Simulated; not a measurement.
# Calculated records

Some values are withheld and marked by numbers in brackets.

```json
{"subject": "LuFe6Ge6: which magnetic order is lowest", "lattice_ang": [[5.0859, 0.0, 0.0], [-2.543, 4.4045, 0.0], [0.0, 0.0, 8.174]], "atoms": [["Lu", 0.0, 0.0, 0.0], ["Fe", 0.0, 0.5, 0.2494], ["Fe", 0.5, 0.0, 0.2494], ["Fe", 0.5, 0.5, 0.2494], ["Fe", 0.0, 0.5, 0.7506], ["Fe", 0.5, 0.0, 0.7506], ["Fe", 0.5, 0.5, 0.7506], ["Ge", 0.0, 0.0, 0.3457], ["Ge", 0.0, 0.0, 0.6543], ["Ge", 0.6667, 0.3333, 0.5], ["Ge", 0.3333, 0.6667, 0.5], ["Ge", 0.6667, 0.3333, 0.0], ["Ge", 0.3333, 0.6667, 0.0]], "method": "PBEsol; plane-wave spin-polarised DFT, collinear, default PAW files, self-consistent single point (and 1 further level or step)", "program": "unnamed code", "settings_of_one_run": "cutoff 420 eV, 8×8×6 k-mesh, Fermi-Dirac occupations, smearing width 0.15 eV, search for lower states off, start orbitals atoms, PAW set soft 2", "cost": "6 runs, 2.6 h in all on 4 threads of Arm Neoverse V2, shared host (the runs of this entry)", "notes": "Functional: PBEsol. The cell is a computed entry of a database, at its computed volume; whether it is the phase that this substance takes at low temperature was not checked, so the results belong to this structure alone. The program’s own search for lower states was off in the run that this rests on.", "results": {"lowest_state_found": "antiferromagnetic (initial antiferro +++−−−)", "largest_site_moment_in_that_state": "[1]", "net_moment_a_cell_in_that_state": "0 μB", "next_state": "ferromagnetic, 20.3 meV a magnetic atom higher"}}
```

Fill in the bracketed values.

[1] largest site moment in that state (LuFe6Ge6): 1.77 μB. Of the runs that finished, the antiferromagnetic state from the start «antiferro +++−−−» lies lowest, with moments up to 1.77 μB, 20 meV a magnetic atom below the next, a ferromagnetic state.

[Logs and program files are shortened in this print: banners, set-up blocks, solver, clock and traceback lines can be left out without a mark of their own.]

[Logs are printed without paths, hosts, clocks, repeated set-up lines and the standing remarks that a program may print on its own settings, such as how far it seeks lower states.]

[Hosts, paths, dates, database ids (printed as entryN), source tags and the programs' standing remarks are cut or masked in the printed files.]

[Where a cell is said to come from a database of computed structures, the database is the Materials Project.]
